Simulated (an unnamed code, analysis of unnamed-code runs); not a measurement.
# How often does F try the jump in BaSnF6 (R-3)?

Aim: the prefactor of a hop in BaSnF6 (R-3) (V_F hop (2.7 Å), charge 0) from the modes of the moving atom at the start and at the top of a path found beforehand. Model: a cell of 64 host atoms with 1 F taken out.

Calculated with the unnamed code; plane-wave PAW DFT, PBEsol; finite-difference force constants of the moving atom alone.

### 1. The starting structure

The cell holds 63 atoms: 8 Ba, 8 Sn and 47 F. Cell: a = 9.874 Å, b = 9.874 Å, c = 9.874 Å, α = 97.5°, β = 97.5°, γ = 97.5°. It derives from BaSnF6 (space group R-3). Nearest the centre at fractional (0.710, 0.606, 0.185): F51 at 1.28 Å, Sn50 at 1.41 Å, F55 at 2.33 Å, F39 at 2.65 Å, Ba49 at 2.66 Å, F52 at 2.70 Å, F54 at 3.10 Å, F40 at 3.14 Å.

The cell's shortest repeat is 9.9 Å.

### 2. Vibrations of the moving atom at the start point

Harmonic transition-state theory takes the prefactor from the modes at the minimum and at the top. Only the moving atom is displaced, by 0.02 Å, which takes six displaced runs and a reference; the host's atoms are held.

Input file q0_M1.start.modes/input.yaml:

```yaml
crystal:
  lattice:
    - [7.42103056, 4.28453396, 4.90544126]
    - [-7.42103056, 4.28453396, 4.90544126]
    - [0.0, -8.56906801, 4.90544117]
  atoms:
    - { symbol: Ba, position: [-0.00243465, -0.00311952, 0.00505791] }
    - { symbol: Sn, position: [0.25173743, 0.25176972, 0.25058346] }
    - { symbol: F, position: [0.1276226, 0.0877287, 0.28467549] }
    - { symbol: F, position: [0.28705161, 0.1294274, 0.08803696] }
    - { symbol: F, position: [0.41316801, 0.21578544, 0.37483231] }
    - { symbol: F, position: [0.21599408, 0.37120036, 0.41618862] }
    - { symbol: F, position: [0.37786981, 0.41614662, 0.22065363] }
    - { symbol: F, position: [0.08805958, 0.2868397, 0.12999436] }
    - { symbol: Ba, position: [-0.00330305, -0.00309863, 0.49508503] }
    - { symbol: Sn, position: [0.24585693, 0.24501825, 0.75120352] }
    - { symbol: F, position: [0.12587319, 0.08123573, 0.78670518] }
    - { symbol: F, position: [0.28155334, 0.12687122, 0.58567541] }
    - { symbol: F, position: [0.41275389, 0.21259829, 0.86955869] }
    - { symbol: F, position: [0.21445869, 0.36937811, 0.91452661] }
    - { symbol: F, position: [0.36759999, 0.41123474, 0.71593315] }
    - { symbol: F, position: [0.08356465, 0.2828348, 0.630082] }
    - { symbol: Ba, position: [-0.0017931, 0.50265944, 0.00082151] }
    - { symbol: Sn, position: [0.25633395, 0.74575472, 0.24975306] }
    - { symbol: F, position: [0.1347622, 0.58191068, 0.28426129] }
    - { symbol: F, position: [0.28399463, 0.62627472, 0.08115982] }
    - { symbol: F, position: [0.42419842, 0.7030748, 0.36195751] }
    - { symbol: F, position: [0.22756322, 0.8654087, 0.41771245] }
    - { symbol: F, position: [0.37487875, 0.91309202, 0.21786036] }
    - { symbol: F, position: [0.09008877, 0.78397897, 0.13304931] }
    - { symbol: Ba, position: [0.00120034, 0.50367511, 0.50009237] }
    - { symbol: Sn, position: [0.24892458, 0.75301507, 0.7508222] }
    - { symbol: F, position: [0.1287876, 0.5871552, 0.7838173] }
    - { symbol: F, position: [0.2823387, 0.63202307, 0.58468395] }
    - { symbol: F, position: [0.41480444, 0.71399191, 0.8662569] }
    - { symbol: F, position: [0.21765509, 0.87061358, 0.91879256] }
    - { symbol: F, position: [0.37139166, 0.91713042, 0.71848439] }
    - { symbol: F, position: [0.08442756, 0.7887935, 0.63236706] }
    - { symbol: Ba, position: [0.50203648, -0.00327941, 0.00247956] }
    - { symbol: Sn, position: [0.74778349, 0.25562038, 0.24809416] }
    - { symbol: F, position: [0.62530853, 0.09325682, 0.28390892] }
    - { symbol: F, position: [0.78458937, 0.13057863, 0.08740501] }
    - { symbol: F, position: [0.90843885, 0.22322019, 0.37511718] }
    - { symbol: F, position: [0.70527984, 0.38815084, 0.40124382] }
    - { symbol: F, position: [0.87428953, 0.41707337, 0.21548301] }
    - { symbol: F, position: [0.58646596, 0.29104293, 0.12388713] }
    - { symbol: Ba, position: [0.50257144, 0.00058788, 0.50112036] }
    - { symbol: Sn, position: [0.75251534, 0.24989532, 0.75030249] }
    - { symbol: F, position: [0.63108961, 0.08525017, 0.78400222] }
    - { symbol: F, position: [0.78724403, 0.13169879, 0.58532402] }
    - { symbol: F, position: [0.91634197, 0.21777311, 0.87346551] }
    - { symbol: F, position: [0.7144976, 0.37059552, 0.9123585] }
    - { symbol: F, position: [0.8704394, 0.41608523, 0.71435668] }
    - { symbol: F, position: [0.58758299, 0.28393913, 0.62778716] }
    - { symbol: Ba, position: [0.49778336, 0.50064934, -0.01141213] }
    - { symbol: Sn, position: [0.74516958, 0.74079262, 0.25822949] }
    - { symbol: F, position: [0.77641984, 0.61699713, 0.08319697] }
    - { symbol: F, position: [0.92809348, 0.72193009, 0.3774209] }
    - { symbol: F, position: [0.72094905, 0.88418494, 0.421815] }
    - { symbol: F, position: [0.86277887, 0.90441319, 0.21074593] }
    - { symbol: F, position: [0.57576041, 0.7728494, 0.1264498] }
    - { symbol: Ba, position: [0.49134822, 0.49517314, 0.51095009] }
    - { symbol: Sn, position: [0.74860135, 0.75115348, 0.74804701] }
    - { symbol: F, position: [0.62841638, 0.58370788, 0.78011249] }
    - { symbol: F, position: [0.78221142, 0.63149138, 0.5822221] }
    - { symbol: F, position: [0.91231629, 0.71621657, 0.87051526] }
    - { symbol: F, position: [0.71189025, 0.86873965, 0.91365537] }
    - { symbol: F, position: [0.86879968, 0.91686269, 0.7171369] }
    - { symbol: F, position: [0.58167409, 0.78276301, 0.62847864] }
  symmetry: { detect: false }
basis:
  ecutwfc: 420
  xc_grid: 2
hamiltonian:
  xc: pbesol
kpoints:
  mp_grid: { grid: [1, 1, 1], shift: [0.25, 0.25, 0.25] }
magnetization:
  spin_polarized: true
  initial_magnetization: 1
  spin_locking: { lock_magnetization: hard }
scf:
  occupations: { method: fixed }
  max_iter: 150
phonons:
  supercell: [1, 1, 1]
  displaced_sites: [50]
  amplitude: 0.02
```

Started as:

```sh
$ dft run input.yaml --threads 8 --pin off --max-ram 26378MiB --backend cpu --events-out ev --progress --plain --runs-dir out
```

Numbers of over 12 decimals in the logs are rounded to 6 here.

Log:

```text
[... repeated set-up lines and file paths are left out, and long positions are rounded to six places ...]
Engine: dft, aarch64-unknown-linux-gnu
Pseudopotentials: kind: paw
Pseudopotential: Ba, paw, valence charge 10, recommended cutoff 420 eV (normal), Ba.paw
Pseudopotential: Sn, paw, valence charge 14, recommended cutoff 420 eV (normal), Sn.paw
Pseudopotential: F, paw, valence charge 7, recommended cutoff 420 eV (normal), F.paw
Functional definition: PBEsol
  exchange = pbesol_x
  correlation = pbesol_c
Crystal: 63 atoms, lattice volume = 935.830 Å³
Basis set: ecut = 420 eV, 18341 PW (Γ), exchange–correlation on 144×144×144 points (8 copies of the dense FFT grid, shifted against one another)
Bands: 324, of which v1, the nominal top of the filled ones, is band 261 counted from 1 (260 counted from 0)
Symmetry: 1 space group operations
k-points: 1
Non-local potential: Ba, projectors of the file, l = 0: 3, l = 1: 2, l = 2: 2, l = 3: 2
Non-local potential: Sn, projectors of the file, l = 0: 2, l = 1: 2, l = 2: 2, l = 3: 2
Non-local potential: F, projectors of the file, l = 0: 2, l = 1: 2, l = 2: 1
PAW form: soft (Blöchl's): semilocal exchange-correlation on the pseudo side does not see the compensation charge
PAW frozen core: Ba, regenerated for the run's functional, and the local potential with it (the file was generated under x = pbe(κ = 0.804, μ = 0.219515), c = pbe(β = 0.066725))
PAW frozen core: Sn, regenerated for the run's functional, and the local potential with it (the file was generated under x = pbe(κ = 0.804, μ = 0.219515), c = pbe(β = 0.066725))
PAW frozen core: F, regenerated for the run's functional, and the local potential with it (the file was generated under x = pbe(κ = 0.804, μ = 0.219515), c = pbe(β = 0.066725))
PAW one-centre angular grid: Ba, 194 points (default); XC on 64 Gauss nodes
PAW one-centre angular grid: Sn, 590 points (default); XC on 64 Gauss nodes
PAW one-centre angular grid: F, 110 points (default); XC on 64 Gauss nodes
Initial density: superposition of atomic densities (chi_scale 0.1, normalization cell, long waves kept (reshape's long-wave potential 0.20 eV rms))
Starting moments: Σ|m| = 1 μB on 63 of 63 sites
Initial wavefunctions: pseudopotential atomic-orbital guess
Functional: x = pbesol(κ = 0.804, μ = 0.123457), c = pbesol(β = 0.046)
SCF 1 converged in 12 iterations: F = -132181.775063 eV  dr2 = 2.36e-8
  greatest PAW one-centre occupation: 0.998 electrons in one spin orbital (limit 2), on the Sn atom at site 41 (counted from 0), in its partial waves of l = 2
a single point of the input's cell can leave the moments in the input for a lower state (scf.lower_state_search): this run first made a single point of its cell. [...]
Initial density: read from a saved state, or passed on in memory by an earlier SCF of this step, an earlier step, the calling program or the single point that the run made first
Stability of the state it starts from, as read at its close in the collinear treatment: not read negative (Ritz values of 1 − χ₀K, real part plus size of imaginary part, from 0.96 to 0.97, by its mixing steps under no symmetry); [...]
Starting moments: Σ|m| = 1 μB on 63 of 63 sites; this step starts from the density that it was given
iter 1 solved again at ethr=3.53e-8 eV; its pass at ethr=3.10e-3 eV (dr2=1.84e-4 eV) is discarded
SCF iter   1: F=—  HF=-132181.774677 eV  |F-HF|=—  |Δ(HF+E_count)|=         —  Δρ=8.23e-7 (↑7.75e-7 ↓8.23e-7)  dr2=2.41e-8  dr2_m=7.63e-11  M=1.000 μB ∫|m|=1.075 μB  β_m=0.30  ethr=3.53e-8  ⟨swp⟩=4.0  Hψ=4403  notcnv=0  defer=122
preconditioner: auto → Resta (q_TF=auto, 2.475 Å⁻¹)  ε∞=3.3  [insulator: Δε(μ)=2.491 eV  Ē_g=18.347 eV  n_scr=224 (ndim 8)  ℏωp=27.7 eV  f_vac=0.064  ε∞_Penn≈3.3]
spin=Collinear: Resta preconditioning applied to the charge; magnetization (m = ρ↑ − ρ↓) channel mixes plain (no charge-response kernel on spin).
SCF iter   2: F=—  HF=-132181.775063 eV  |F-HF|=—  |Δ(HF+E_count)|=   3.87e-4  Δρ=6.01e-7 (↑5.85e-7 ↓6.01e-7)  dr2=1.52e-8  dr2_m=2.46e-11  M=1.000 μB ∫|m|=1.075 μB  β_m=0.56  ethr=4.63e-12  ⟨swp⟩=4.0  Hψ=1585  notcnv=0  defer=114
SCF iter   3: F=—  HF=-132181.775063 eV  |F-HF|=—  |Δ(HF+E_count)|=   1.05e-8  Δρ=3.48e-7 (↑3.48e-7 ↓3.44e-7)  dr2=5.51e-9  dr2_m=6.69e-12  M=1.000 μB ∫|m|=1.075 μB  β_m=0.76  ethr=2.92e-12  ⟨swp⟩=2.0  Hψ=834  notcnv=0  defer=114
SCF iter   4: F=—  HF=-132181.775063 eV  |F-HF|=—  |Δ(HF+E_count)|=   6.02e-9  Δρ=2.45e-7 (↑2.10e-7 ↓2.45e-7)  dr2=1.25e-9  dr2_m=7.73e-12  M=1.000 μB ∫|m|=1.075 μB  β_m=0.68  ethr=1.06e-12  ⟨swp⟩=2.0  Hψ=1057  notcnv=0  defer=114
SCF iter   5: F=-132181.775063 eV  HF=-132181.775063 eV  |F-HF|=2.91e-10  |Δ(HF+E_count)|=  5.82e-11  Δρ=1.43e-7 (↑1.29e-7 ↓1.43e-7)  dr2=4.67e-10  dr2_m=1.47e-12  M=1.000 μB ∫|m|=1.075 μB  ethr=1.00e-12  ⟨swp⟩=18.0  Hψ=4673  notcnv=0
SCF 2 converged in 5 iterations: F = -132181.775063 eV  dr2 = 4.67e-10
Initial density: handed on by an earlier stage of this run
Initial wavefunctions: those handed on with the density
iter 1 solved again at ethr=1.12e-7 eV; its pass at ethr=3.10e-3 eV (dr2=5.84e-4 eV) is discarded
[...]
SCF 3 converged in 10 iterations: F = -132181.773860 eV  dr2 = 1.36e-11
[...]
SCF 4 converged in 7 iterations: F = -132181.773939 eV  dr2 = 4.24e-11
[...]
SCF 5 converged in 10 iterations: F = -132181.774194 eV  dr2 = 1.31e-11
[...]
SCF 6 converged in 6 iterations: F = -132181.774128 eV  dr2 = 8.98e-11
[...]
SCF iter   8: F=—  HF=-132181.774061 eV  |F-HF|=—  |Δ(HF+E_count)|=   2.44e-9  Δρ=9.62e-8 (↑9.35e-8 ↓9.62e-8)  dr2=3.55e-10  dr2_m=4.78e-12  M=1.000 μB ∫|m|=1.074 μB  β_m=0.85  ethr=1.00e-12  ⟨swp⟩=2.5  Hψ=952  notcnv=0  defer=112
SCF iter   9: F=—  HF=-132181.774061 eV  |F-HF|=—  |Δ(HF+E_count)|=  3.49e-10  Δρ=8.28e-8 (↑7.54e-8 ↓8.28e-8)  dr2=1.51e-10  dr2_m=9.36e-13  M=1.000 μB ∫|m|=1.074 μB  β_m=0.75  ethr=1.00e-12  ⟨swp⟩=5.0  Hψ=2334  notcnv=0
SCF iter  10: F=-132181.774061 eV  HF=-132181.774061 eV  |F-HF|=0.00e0  |Δ(HF+E_count)|=    0.00e0  Δρ=2.54e-8 (↑2.46e-8 ↓2.54e-8)  dr2=1.65e-11  dr2_m=2.03e-13  M=1.000 μB ∫|m|=1.074 μB  ethr=1.00e-12  ⟨swp⟩=4.0  Hψ=1925  notcnv=0
SCF 7 converged in 10 iterations: F = -132181.774061 eV  dr2 = 1.65e-11
iter 1 solved again at ethr=3.48e-9 eV; its pass at ethr=3.10e-3 eV (dr2=1.81e-5 eV) is discarded
SCF iter   1: F=—  HF=-132181.774137 eV  |F-HF|=—  |Δ(HF+E_count)|=         —  Δρ=4.96e-5 (↑2.81e-5 ↓4.96e-5)  dr2=6.82e-6  dr2_m=2.89e-6  M=1.000 μB ∫|m|=1.075 μB  β_m=0.30  ethr=3.48e-9  ⟨swp⟩=3.0  Hψ=2263  notcnv=0  defer=112
SCF iter   2: F=—  HF=-132181.774138 eV  |F-HF|=—  |Δ(HF+E_count)|=   6.48e-7  Δρ=3.26e-5 (↑1.83e-5 ↓3.26e-5)  dr2=1.78e-6  dr2_m=1.39e-6  M=1.000 μB ∫|m|=1.075 μB  β_m=0.48  ethr=1.31e-9  ⟨swp⟩=2.0  Hψ=952  notcnv=0  defer=112
SCF iter   3: F=—  HF=-132181.774139 eV  |F-HF|=—  |Δ(HF+E_count)|=   1.41e-6  Δρ=1.08e-5 (↑6.05e-6 ↓1.08e-5)  dr2=2.17e-7  dr2_m=1.65e-7  M=1.000 μB ∫|m|=1.075 μB  β_m=0.55  ethr=3.41e-10  ⟨swp⟩=2.0  Hψ=950  notcnv=0  defer=112
SCF iter   4: F=—  HF=-132181.774140 eV  |F-HF|=—  |Δ(HF+E_count)|=   1.88e-7  Δρ=6.24e-7 (↑6.12e-7 ↓6.24e-7)  dr2=5.69e-9  dr2_m=4.65e-10  M=1.000 μB ∫|m|=1.075 μB  β_m=0.63  ethr=4.17e-11  ⟨swp⟩=2.0  Hψ=974  notcnv=0  defer=112
SCF iter   5: F=—  HF=-132181.774140 eV  |F-HF|=—  |Δ(HF+E_count)|=  1.16e-10  Δρ=3.11e-7 (↑2.74e-7 ↓3.11e-7)  dr2=1.63e-9  dr2_m=9.79e-11  M=1.000 μB ∫|m|=1.075 μB  β_m=0.65  ethr=1.09e-12  ⟨swp⟩=2.5  Hψ=993  notcnv=0  defer=112
SCF iter   6: F=-132181.774140 eV  HF=-132181.774140 eV  |F-HF|=2.91e-11  |Δ(HF+E_count)|=  2.04e-10  Δρ=7.11e-8 (↑5.21e-8 ↓7.11e-8)  dr2=8.78e-11  dr2_m=6.69e-12  M=1.000 μB ∫|m|=1.075 μB  ethr=1.00e-12  ⟨swp⟩=4.0  Hψ=2735  notcnv=0
SCF 8 converged in 6 iterations: F = -132181.774140 eV  dr2 = 8.78e-11
SCF converged after 5 iterations
Magnetization: 1.0000 μB (261.0000 up, 260.0000 down)
Absolute magnetization: 1.0480 μB (∫|ρ↑−ρ↓|, with the PAW one-centre terms)
Spin contamination: 0.0013 ħ² per cell (⟨S²⟩ above its minimum at these occupations)
Per-site moments (μB) at R_I (Å): [(0.000145769, 1.136943), (4.8867949520067355e-5, 0.814863), (7.860013088481289e-5, 0.822108), [... 60 left out ...]
Free energy (F): -132181.775063 eV
Harris-Foulkes:  -132181.775063 eV  (|F-HF|=2.91e-10)
Internal energy: -132181.775063 eV  (E = F + TS)
E sigma→0 (E₀):  -132181.775063 eV
Fermi energy:    6.535344 (↑ 6.535344, ↓ 3.404167) eV
--- Per-component energies (eV) ---
  E_band       = -2804.893180
  E_kinetic    = 12545.060184
  E_local      = -39933.442326  (includes V_loc(G=0)·N_el)
  E_nonlocal   = 3713.039804
  E_hartree    = 16921.528535
  E_xc         = -8036.079219
  E_vxc        = -6596.381705  (∫ρ·V_xc dr)
  E_paw        = -82842.351709  (= ΣΔE_a)
  E_vpaw       = -6376.324010  (= ΣTr[D̂ρ^β])
  E_aug_tail   = 0.095199  (compensation charges beyond the density's cutoff)
  E_ewald      = -34555.110518
  E_core_change = 5.484987  (= ΣΔE_core)
  E_smearing   = -0.000000  (= −TS)
  E_closure    = -0.000000  (closes the sum)
  Σ components = -132181.775063   (vs F -132181.775063, Δ=0.00e0)
--- Forces (eV/Å), atoms counted from 1 ---
  atom   1  Ba    -0.00121273    -0.00134635    -0.00020132
  atom   2  Sn    -0.00048646    -0.00002343     0.00022001
  [... 35 atoms left out ...]
  atom  38  F     -0.00126849    -0.00158357     0.00078310
  atom  39  F      0.00250014     0.00065854     0.00064932
  atom  40  F     -0.00088057    -0.00087784    -0.00086967
  [... 5 atoms left out ...]
  atom  46  F     -0.00006359     0.00051316    -0.00032442
  [... 2 atoms left out ...]
  atom  49  Ba    -0.00053534    -0.00093779    -0.00062108
  atom  50  Sn    -0.00168667     0.00025564     0.00166516
  atom  51  F     -0.00225692     0.00151641    -0.00150971
  atom  52  F      0.00161065    -0.00050158    -0.00037440
  [... 1 atom left out ...]
  atom  54  F      0.00265457    -0.00088304     0.00221239
  atom  55  F      0.00053655    -0.00021116    -0.00073621
  [... 8 atoms left out ...]
  max |Σ_I F_I| component: 2.82e-6 eV/Å
--- Band table (eV) ---
  k-point 0 ↑: bands = ["-19.7959", "-19.7194", "-19.6937", "-19.6892", [... 316 left out ...] "14.6855", "14.7584", "14.8243", "14.9807"]
  k-point 0 ↓: bands = ["-19.7945", "-19.7187", "-19.6922", "-19.6884", [... 316 left out ...] "14.6936", "14.7722", "14.8843", "15.0057"]
--- Phonons: 6 displaced members + reference (amplitude 0.02 Å, Σ member SCF iterations 49) ---
  symmetry images taken by strict's conditions (phonons.symmetry_images: auto; settled by no image being taken that strict refuses)
  force constants formed among 1 of 63 sites (F 50); the other 62 at rest. The modes move the named sites alone.
  the frequencies, the zero-point energy and the sums are of the block with the acoustic sum rule laid on its rows. Row sums over every site: 7.2e-5 eV/Å² at the most
  transpose residual: 5.1e-4 eV/Å²
  largest component of a force at the reference: 2.3e-3 eV/Å on a named site, 3.1e-3 eV/Å on a site at rest
  frequencies among the named sites at Γ of the cell (cm⁻¹): 156.53 190.53 394.96
  unstable modes among the named sites: 0
  frequencies as built, with no sum rule (cm⁻¹): 156.53 190.53 394.96
  zero-point energy: 0.045999 eV/cell   skipped modes (ω ≤ 0): 0
  not written: the harmonic force-constant file, the file of eigenvectors (these modes' are written with the force constants), the density of states and the dispersion, which are of every site
```

Elapsed: 2.7 min, on 8 threads of Arm Neoverse V1, shared host; peak memory 3.2 GiB.

Numbers from this step:

```yaml
free_energy: -132181.7751 eV
total_moment: 1 μB
integral_of_the_absolute_spin_density: 1.048 μB
spin_contamination: 0.001297
frequencies_of_moving_atom: 156.5, 190.5, 395.0 cm⁻¹ (negative: imaginary)
```

The three modes are 157, 191 and 395 cm⁻¹: all real, a minimum for this atom with the others held.

(Continued in part 2 of 2.)

[Logs are printed without paths, hosts, clocks, repeated set-up lines and the standing remarks that a program may print on its own settings, such as how far it seeks lower states.]

[Hosts, paths, dates, database ids (printed as entryN), source tags and the programs' standing remarks are cut or masked in the printed files.]
